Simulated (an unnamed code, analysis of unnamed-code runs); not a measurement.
# V_S (site 2) in Li9S3N (Pm-3m): configuration coordinates and capture (+1/0), part 2 of 3

How strongly does a change of charge at V_S (site 2) couple to the lattice of Li9S3N (Pm-3m)? We take a cell of 208 host atoms with 1 S taken out, with the states relaxed beforehand.

unnamed code; plane-wave PAW DFT, PBEsol; two charge states of a defect supercell on the line between their minima, with what follows for optical transitions and capture.

So far: The starting structure; Charge 0 at its own minimum.

## Step 3: Points between and beyond the minima

To see how much energy the lattice takes up, both states are solved on one line of structures that joins their minima and runs past them.

Structures on the straight line R(λ) = R₀ + λ (R₁ − R₀), with the centre of mass held: λ = 0 is the minimum of charge 0, λ = 1 that of charge +1. Each run starts from a saved state.

One of them, charge +1, moment 1, at λ = -0.4:

The input cc1.qp1_M1.lm0.4/input.yaml repeats cc1.q0.l0/input.yaml but for the atoms, which stand at λ = -0.4, and these sections:

```yaml
total_charge: 1
magnetization:
  spin_polarized: true
  initial_magnetization: 1
  spin_locking: { lock_magnetization: hard }
output:
  forces: true
  charged_corrections:
    epsilon: 4.54
    static_epsilon: 11.18
    defect_position: [0.25, 0.75, 0.5]
checkpoint:
  read: "../qp1_M1.relax_smeared.run"
  write: "../cc1.qp1_M1.lm0.4.run"
  compress: false
  write_wavefunctions: false
  write_every: 100000
```

The run is started by

```bash
> dft run input.yaml --threads 4 --pin off --max-ram 15073MiB --backend cpu --events-out ev --progress --plain --runs-dir out
```

Numbers of over 12 decimals in the logs are rounded to 6 here.

Output:

```text
[...]
Warning: checkpoint.read: the run can stay near the saved state's solution: 207 site(s) moved relative to the saved geometry (max |Δs| = 1.467e-2 fractional); [...]
[...]
Crystal: 207 atoms, lattice volume = 2596.805 Å³
Basis set: ecut = 420 eV, 50701 PW (Γ), exchange–correlation on 216×216×216 points (8 copies of the dense FFT grid, shifted against one another)
[...]
E_corr1          = +0.333242  (monopole, q²α_M/2εL)
  F Makov-Payne    = n/a  (the rows are of the electrons' constant alone; dft place-levels tells what screens the charge)
  no potential alignment in this run, which stands beside a crystal: run the host's input off dft write-host-input, and read the two finished runs by dft place-levels (neither reads a slab, a wire or a sheet, whose cell leaves a vacuum)
--- Band table (eV) ---
[...]
[key lines of the parts left out:]
SCF converged after 10 iterations
Magnetization: 1.0000 μB (397.0000 up, 396.0000 down)
Free energy (F): -77098.032489 eV
Fermi energy:    3.947131 (↑ 4.848444, ↓ 3.944030) eV
```

Elapsed: 3.6 min, on 4 threads of Arm Neoverse V1, shared host; peak memory 7.3 GiB.

One of them, charge 0, at λ = -0.4:

The input cc1.q0.lm0.4/input.yaml has the atoms of cc1.qp1_M1.lm0.4/input.yaml; these sections differ:

```yaml
checkpoint:
  read: "../q0.relax_smeared.run"
  write: "../cc1.q0.lm0.4.run"
  compress: false
  write_wavefunctions: false
  write_every: 100000
```

Left out against it: total_charge and magnetization.

Output:

```text
[...]
Crystal: 207 atoms, lattice volume = 2596.805 Å³
Basis set: ecut = 420 eV, 50701 PW (Γ), exchange–correlation on 216×216×216 points (8 copies of the dense FFT grid, shifted against one another)
Bands: 604, of which v1, the nominal top of the filled ones, is band 397 counted from 1 (396 counted from 0)
Symmetry: 1 space group operations
[...]
k-points: 1
[...]
[... 9 atoms left out ...]
  atom  79  Li     0.11574124    -0.11083992    -0.09643586
  [... 3 atoms left out ...]
  atom  83  Li     0.11683900     0.11230217    -0.09373028
  [... 6 atoms left out ...]
  atom  90  Li     0.11449320     0.10993188     0.09306334
  atom  91  Li     0.00126257     0.00124265    -0.16668771
  [... 2 atoms left out ...]
  atom  94  Li    -0.11718522     0.11661163    -0.10060106
  [... 113 atoms left out ...]
  max |Σ_I F_I| component: 3.73e-6 eV/Å
--- Band table (eV) ---
[...]
[key lines of the parts left out:]
SCF converged after 6 iterations
Free energy (F): -77093.750899 eV
Fermi energy:    5.256474 eV
```

Run time: 76 s. Hardware: 4 threads; peak memory 4 GiB; 4.9 min of CPU time.

All points, each state counted from its own lowest energy (eV):

| λ | Q (amu½ Å) | charge +1, moment 1 | charge 0 |
| --- | --- | --- | --- |
| -0.4 | -0.532 | 0.7208 | 0.0582 |
| 0 | 0.000 | 0.3635 | 0.0000 |
| 0.5 | 0.665 | 0.0892 | 0.0787 |
| 1 | 1.329 | 0.0000 | 0.3024 |
| 1.4 | 1.861 | 0.0552 | 0.5665 |

The 10 points took 22 min together, 87 s each at the median.

On a common scale the upper curve is charge +1 with an electron at the conduction bottom, so its minimum is set 1.16 eV (gap less level) over that of charge 0.

## Step 4: Configuration-coordinate diagram

Each curve is fitted by a parabola E = ½ Ω² Q² through its own minimum; ħΩ is the phonon energy of the one effective mode and S = relaxation energy / ħΩ its Huang–Rhys factor.

ΔQ = 1.329 amu½ Å, ΔR = 0.467 Å, so the mode's mass is 8.1 amu.

| state | ħΩ (meV) | relaxation energy (eV) | S | largest miss of the parabola (meV) |
| --- | --- | --- | --- | --- |
| charge +1, moment 1 | 41.7 | 0.364 | 8.73 | 3.5 |
| charge 0 | 37.2 | 0.302 | 8.13 | 11.4 |

The fit is rough: for the lower state it misses by up to 11 meV, the two points next to the minimum give ħΩ = 39 meV, and relaxation energy and ΔQ alone give 38 meV.

Move from the lower to the upper state's minimum by atom:

| atom | x (Å) | y (Å) | z (Å) | size |
| --- | --- | --- | --- | --- |
| Li56 | -0.086 | -0.086 | 0.057 | 0.134 |
| Li94 | -0.085 | 0.085 | -0.055 | 0.132 |
| Li83 | 0.084 | 0.085 | -0.055 | 0.132 |
| Li60 | -0.084 | 0.085 | 0.053 | 0.131 |
| Li61 | 0.081 | -0.086 | 0.055 | 0.130 |
| Li79 | 0.084 | -0.081 | -0.053 | 0.128 |
| Li69 | -0.082 | -0.082 | -0.051 | 0.127 |
| Li90 | 0.081 | 0.079 | 0.050 | 0.124 |
| Li91 | 0.000 | 0.001 | -0.062 | 0.062 |
| Li66 | -0.003 | -0.001 | 0.059 | 0.059 |
| Li62 | -0.054 | 0.001 | -0.007 | 0.054 |
| Li59 | 0.002 | -0.052 | -0.008 | 0.053 |

## Step 5: Vertical changes of charge, corrected

In an optical transition the ions can't follow, so only the electrons screen the change of charge; place-levels corrects the end points with that in mind.

Contents of cc1.vertical.yaml:

```yaml
host:
  run: host.point.run
  levels_from: { run: edges.point.run }
states: [qp1_M1.point.run, q0.point.run]
geometry_from:
  qp1_M1.point.run: qp1_M1.relax_smeared.run
  q0.point.run: q0.relax_smeared.run
  host.point.run: host.relax.run
  cc1.qp1_M1.l1.run: qp1_M1.relax_smeared.run
  cc1.q0.l0.run: q0.relax_smeared.run
chemical_potentials:
  S:
    energy: -884.879081
    dataset: "<sha256 of the dataset>"
epsilon: 4.54
static_epsilon: 11.18
vertical:
  - { from: cc1.qp1_M1.l1.run, to: cc1.q0.l1.run, alignment: { sites: { defect_position: [0.25, 0.75, 0.5] } } }
  - { from: cc1.q0.l0.run, to: cc1.qp1_M1.l0.run, alignment: { sites: { defect_position: [0.25, 0.75, 0.5] } } }
```

The run is started by

```bash
> dft place-levels cc1.vertical.yaml -- --threads 4 --pin off --max-ram 15073MiB
```

Output:

```text
[...]
(+1/0) 1.202 eV above the valence edge, 1.164 eV under the conduction edge
formation energy of charge +1: +3.249 eV with the Fermi level at the valence edge
formation energy of charge 0: +4.451 eV with the Fermi level at the valence edge
vertical +1 to 0: -0.675 eV against the conduction edge, +1.690 eV against the valence edge
  from vertical[0].from (cc1.qp1_M1.l1.run) to vertical[0].to (cc1.q0.l1.run): correction +0.129 eV (with +0.000 eV of the moments' energy among images, +0.000 omitted), at epsilon 4.54, the first's at 11.18; [...]
  one-particle level at charge +1: +1.390 eV over the valence edge, correction -0.185 eV
  of that level: its mesh has one k-point along a cell vector, or a list of points, so that it can be tenths of an eV off: output.eigenstates.nscf_kmesh removes part of the error, and two divisions an axis in kpoints.mp_grid remove most of it
  one-particle level at charge 0: +2.067 eV over the valence edge, correction +0.442 eV
[...]
vertical 0 to +1: +1.717 eV against the conduction edge, -0.648 eV against the valence edge
[...]
charge 0: +0.000 eV for its dipole among its images, +0.000 omitted
  of states[0] (qp1_M1.point.run): how wide its charge is, is not read beside other atoms or cores, and a band state would take no correction. [...]
  of states[1] (q0.point.run): its only k-point is the zone centre, where a defect's energies can be off by tenths of an eV or more: see "From the zone centre to a mesh" in the quickstart
  of vertical[0].from (cc1.qp1_M1.l1.run): its only k-point is the zone centre, where a defect's energies can be off by tenths of an eV or more: see "From the zone centre to a mesh" in the quickstart
  of vertical[0].to (cc1.q0.l1.run): its only k-point is the zone centre, where a defect's energies can be off by tenths of an eV or more: see "From the zone centre to a mesh" in the quickstart
  of vertical[1].from (cc1.q0.l0.run): its only k-point is the zone centre, where a defect's energies can be off by tenths of an eV or more: see "From the zone centre to a mesh" in the quickstart
  of vertical[1].to (cc1.qp1_M1.l0.run): its only k-point is the zone centre, where a defect's energies can be off by tenths of an eV or more: see "From the zone centre to a mesh" in the quickstart
```

Elapsed: 0.79 s, on 4 threads.

Vertical changes of charge, corrected (eV). The first two columns give the cost with the electron taken from or given to that edge; the vertical level is the first column, with its sign turned where an electron leaves. One-particle levels count from the valence top, with their correction in brackets; a star marks one that the program finds not clear of the host's bands.

| charges | cost, electron at the valence top | cost, electron at the conduction bottom | correction | one-particle level, first charge | second charge |
| --- | --- | --- | --- | --- | --- |
| +1 to 0 | 1.69 | -0.67 | 0.13 | 1.39 (-0.18) | 2.07 (+0.44) |
| 0 to +1 | -0.65 | 1.72 | 0.25 | 1.17 (+0.08) | 0.26 (-0.57) |

## Step 6: Orbitals for the electron–phonon coupling

The coupling needs overlaps of orbitals at neighbouring structures, which the program takes from norm-conserving runs with a tight threshold. They are made at the minimum of charge 0, the less charged state, and at four steps along the line, two short and two twice as long. The cutoff is set under the files' recommended 1143 eV to save time; its effect on the coupling is not tested here.

The input cc1.nc0/input.yaml has the atoms of cc1.q0.l0/input.yaml; these sections differ:

```yaml
crystal:
  symmetry: { detect: false }
basis:
  xc_grid: 2
  ecutwfc: 820
hamiltonian:
  xc: pbesol
  pseudopotentials: { kind: nc }
scf:
  occupations: { method: fermi_dirac, width: 0.01 }
  max_iter: 120
  lower_state_search: "off"
  n_extra_bands: 104
  convergence: { dr2_threshold: "1.0e-12 eV" }
output:
  orbitals: { bands: [v30, c30], seedname: "../cc1.nc0" }
  eigenstates: { localisation: true }
checkpoint:
  write: "../cc1.nc0.run"
  compress: false
  write_wavefunctions: true
  write_every: 100000
```

Left out against it: crystal.host.

The run is started by

```bash
> dft run input.yaml --threads 4 --pin off --max-ram 15073MiB --backend cpu --events-out ev --progress --plain --runs-dir out
```

Output:

```text
[...]
Warning: basis.ecutwfc = 820 eV is below the records' recommended 1142.878222 eV, and the density's cutoff is lower with it unless basis.ecutrho_ratio is high enough to keep the records' density cutoff: compare with a run at a higher cutoff
[...]
Crystal: 207 atoms, lattice volume = 2596.805 Å³
Basis set: ecut = 820 eV, 138263 PW (Γ), exchange–correlation on 300×300×300 points (8 copies of the dense FFT grid, shifted against one another)
Bands: 501, of which v1, the nominal top of the filled ones, is band 397 counted from 1 (396 counted from 0)
Symmetry: 1 space group operations
k-points: 1
[...]
SCF iter   1: F=—  HF=-46868.852995 eV  |F-HF|=—  |Δ(HF+E_count)|=         —  Δρ=4.67e-2  dr2=1.07e2  ethr=3.10e-3  ⟨swp⟩=8.0  Hψ=2484  notcnv=0  defer=56
[...]
SCF iter  17: F=-46837.273589 eV  HF=-46837.273589 eV  |F-HF|=2.91e-11  |Δ(HF+E_count)|=  7.28e-12  Δρ=4.55e-9  dr2=6.44e-13  ethr=1.00e-12  ⟨swp⟩=28.0  Hψ=4488  notcnv=0
Converged-ψ floor refinement (derivative, response, wavefunction or occupation consumer): ⟨swp⟩=15.0  Hψ=1818  notcnv=0
SCF 1 converged in 17 iterations: F = -46837.273589 eV  dr2 = 6.44e-13
SCF converged after 17 iterations
Free energy (F): -46837.273589 eV
[...]
Internal energy: -46837.273589 eV  (E = F + TS)
E sigma→0 (E₀):  -46837.273589 eV
Fermi energy:    5.320125 eV
[...]
--- Band table (eV) ---
[...]
```

It took 3.9 min on 4 threads; peak memory 8 GiB; 15 min of CPU time.

Levels next to the filling edge (bands from 0):

| spin | band | energy (eV) | occupation | spread over (atoms) |
| --- | --- | --- | --- | --- |
| both | 391 | 3.419 | 2.00 | 33.9 |
| both | 392 | 3.421 | 2.00 | 40.0 |
| both | 393 | 3.521 | 2.00 | 47.9 |
| both | 394 | 3.527 | 2.00 | 47.2 |
| both | 395 | 3.527 | 2.00 | 47.2 |
| both | 396 | 4.708 | 2.00 | 17.9 |
| both | 397 | 5.933 | 0.00 | 174.2 |
| both | 398 | 5.989 | 0.00 | 176.9 |
| both | 399 | 6.535 | 0.00 | 120.9 |
| both | 400 | 7.086 | 0.00 | 19.1 |
| both | 401 | 7.115 | 0.00 | 35.0 |

The displaced runs:

| Q (amu½ Å) | outcome | energy less the first (meV) | time |
| --- | --- | --- | --- |
| -0.1976 | converged | 8.24 | 3.8 min |
| -0.0988 | converged | 2.21 | 4.1 min |
| 0.0988 | converged | 1.55 | 4 min |
| 0.1976 | converged | 6.80 | 4 min |

## Step 7: The coupling

The slope of the matrix element between the defect level and the band-edge states, along the line, is the coupling that drives capture.

Contents of cc1.yaml:

```yaml
reference: cc1.nc0.orbitals
displaced: [cc1.nc1.orbitals, cc1.nc2.orbitals, cc1.nc3.orbitals, cc1.nc4.orbitals]
states: [v8, c8]
```

The run is started by

```bash
> dft overlap-orbitals cc1.yaml
```

Output:

```text
5 exports of 60 bands, 1 k-points, 1 spin channels
  cc1.nc1.orbitals: displacement 0.0694 Å, of one atom 0.0200 Å at most, of the centre of mass 0.0000 Å (removed); Q -0.19758 amu^1/2 Å
[...]
electron–phonon couplings W at the reference, in eV/(amu^1/2 Å), by a polynomial of degree 3 in Q (geometries fitted: 4); the fit error is an estimate, the difference from a quadratic fit; collinearity error 9.0e-8
k-point 0 (0.0000, 0.0000, 0.0000)
  state  energy (eV)  occupation  completeness       dE/dQ
  v8          3.3605      2.0000      0.997885    -0.00016
  v7          3.4185      2.0000      0.999802    -0.01902
  v6          3.4187      2.0000      0.999807    -0.01922
  v5          3.4207      2.0000      0.999871    -0.01537
  v4          3.5206      2.0000      0.999948    -0.02173
  v3          3.5268      2.0000      0.999832    -0.01623
  v2          3.5269      2.0000      0.999834    -0.01633
  v1          4.7077      2.0000      0.999714     0.48253
  c1          5.9325      0.0000      0.999894    -0.00373
  c2          5.9886      0.0000      0.999952     0.00680
  c3          6.5355      0.0000      0.999925    -0.00668
  c4          7.0862      0.0000      0.999716     0.33757
  c5          7.1147      0.0000      0.998917     0.24314
  c6          7.1157      0.0000      0.998929     0.24219
  c7          7.2254      0.0000      0.999951    -0.01276
  c8          7.4463      0.0000      0.999966    -0.02495
  pair         difference (eV)         |W| |W corrected|   fit error   |W| (eV per Å of the norm)  derivative coupling of corrected W (1/(amu^1/2 Å))
  v1 c2                 1.2809    0.111632      0.111576    0.000088                     0.317703             0.087109
[...]
v6 v2                 0.1082    0.007892      0.007892    0.000033                     0.022460             0.072920
[...]
c6 c8                 0.3306    0.007011      0.007017    0.000009                     0.019952             0.021226
[...]
largest fit error between levels: 0.000088 eV/(amu^1/2 Å)
written to cc1.orbital_overlaps
```

Run time: 1.7 s. Hardware: 4 threads.

W = d⟨defect|H|band⟩/dQ in eV amu⁻½ Å⁻¹, root mean square over the states named: the first spread-out states under and over the defect level, with partners within 0.06 eV, five at most; they need not be the host's band edges:

| carrier | spin | defect level | edge states | \|W\| | \|W\| with the projectors' correction | fit error | slope of the defect level (same unit) |
| --- | --- | --- | --- | --- | --- | --- | --- |
| hole | both | v1 | v2 v3 v4 | 1.7e-4 | 1.7e-4 | 2.0e-7 | 0.483 |
| electron | both | v1 | c1 c2 | 0.0789 | 0.0789 | 6.2e-5 | 0.483 |

The largest couplings of the defect level to single states of the window: c2 (+1.28 eV) 0.11, c7 (+2.52 eV) 0.033, c3 (+1.83 eV) 0.012, c4 (+2.38 eV) 0.0011, c6 (+2.41 eV) 5.1e-4.

## Step 8: Masses of the carriers

A charged centre draws or repels the carrier, by a factor that depends on its mass.

Contents of masses/input.yaml:

```yaml
crystal:
  lattice:
    - [5.4547280184, 0.0, 0.0]
    - [0.0, 5.4547280184, 0.0]
    - [0.0, 0.0, 5.4547280184]
  atoms:
    - { symbol: Li, position: [0.7830372633, 0.2169627367, 0.7830372633] }
    - { symbol: Li, position: [0.2169627367, 0.2169627367, 0.2169627367] }
    - { symbol: Li, position: [0.7830372633, 0.7830372633, 0.7830372633] }
    - { symbol: Li, position: [0.2169627367, 0.7830372633, 0.2169627367] }
    - { symbol: Li, position: [0.7830372633, 0.2169627367, 0.2169627367] }
    - { symbol: Li, position: [0.7830372633, 0.7830372633, 0.2169627367] }
    - { symbol: Li, position: [0.5, 0.5, 0.5] }
    - { symbol: Li, position: [0.2169627367, 0.7830372633, 0.7830372633] }
    - { symbol: Li, position: [0.2169627367, 0.2169627367, 0.7830372633] }
    - { symbol: S, position: [0.5, 0.5, 0.0] }
    - { symbol: S, position: [0.0, 0.5, 0.5] }
    - { symbol: S, position: [0.5, 0.0, 0.5] }
    - { symbol: "N", position: [0.0, 0.0, 0.0] }
basis:
  ecutwfc: 420
  xc_grid: 2
hamiltonian:
  xc: pbesol
kpoints:
  mp_grid: { grid: [5, 5, 5] }
scf:
  occupations: { method: fixed }
  n_extra_bands: 6
  self_checks: high
output:
  eigenstates:
    kpoints:
      - [0.0, 0.0, 0.0]
      - [0.02604441, 0.0, 0.0]
      - [-0.02604441, 0.0, 0.0]
      - [0.0, 0.02604441, 0.0]
      - [0.0, -0.02604441, 0.0]
      - [0.0, 0.0, 0.02604441]
      - [0.0, 0.0, -0.02604441]
      - [0.0, 0.0, 0.0]
      - [0.02604441, 0.0, 0.0]
      - [-0.02604441, 0.0, 0.0]
      - [0.0, 0.02604441, 0.0]
      - [0.0, -0.02604441, 0.0]
      - [0.0, 0.0, 0.02604441]
      - [0.0, 0.0, -0.02604441]
checkpoint:
  read: "../edges.run"
```

The run is started by

```bash
> dft run input.yaml --threads 4 --pin off --max-ram 15073MiB --backend cpu --events-out ev --progress --plain --runs-dir out
```

Output:

```text
[...]
Crystal: 13 atoms, lattice volume = 162.300 Å³
Basis set: ecut = 420 eV, 3191 PW (Γ), exchange–correlation on 80×80×80 points (8 copies of the dense FFT grid, shifted against one another)
Bands: 31, of which v1, the nominal top of the filled ones, is band 25 counted from 1 (24 counted from 0)
Symmetry: 48 space group operations
[...]
k-points: 10 of 125
[...]
SCF 1 converged in 2 iterations: F = -4874.003882 eV  dr2 = 1.27e-9
[...]
NSCF: frozen V_eff on 14 k-points
SCF converged after 2 iterations
Free energy (F): -4874.003882 eV
[...]
Internal energy: -4874.003882 eV  (E = F + TS)
E sigma→0 (E₀):  -4874.003882 eV
Fermi energy:    3.685137 eV
[...]
--- Band table (eV; the first three rows and the last of 10) ---
[...]
[... further k-points left out ...]
```

Wall time 1.4 s (4 threads); peak memory 0.46 GiB; 5 s of CPU time.

Second differences of the edge levels at 0.03 Å⁻¹, averaged as inverse masses over directions and degenerate bands, give 0.37 mₑ for electrons and 0.96 mₑ for holes (no spin–orbit coupling). They enter the Sommerfeld factor and the thermal velocity alone.

[end of part 2 of 3]

[Logs are printed without paths, hosts, clocks, repeated set-up lines and the standing remarks that a program may print on its own settings, such as how far it seeks lower states.]

[Hosts, paths, dates, database ids (printed as entryN), source tags and the programs' standing remarks are cut or masked in the printed files.]

[For some hosts the program warned that the k-mesh of the response run may be too coarse for force constants and the static dielectric constant; such warnings are not shown here.]
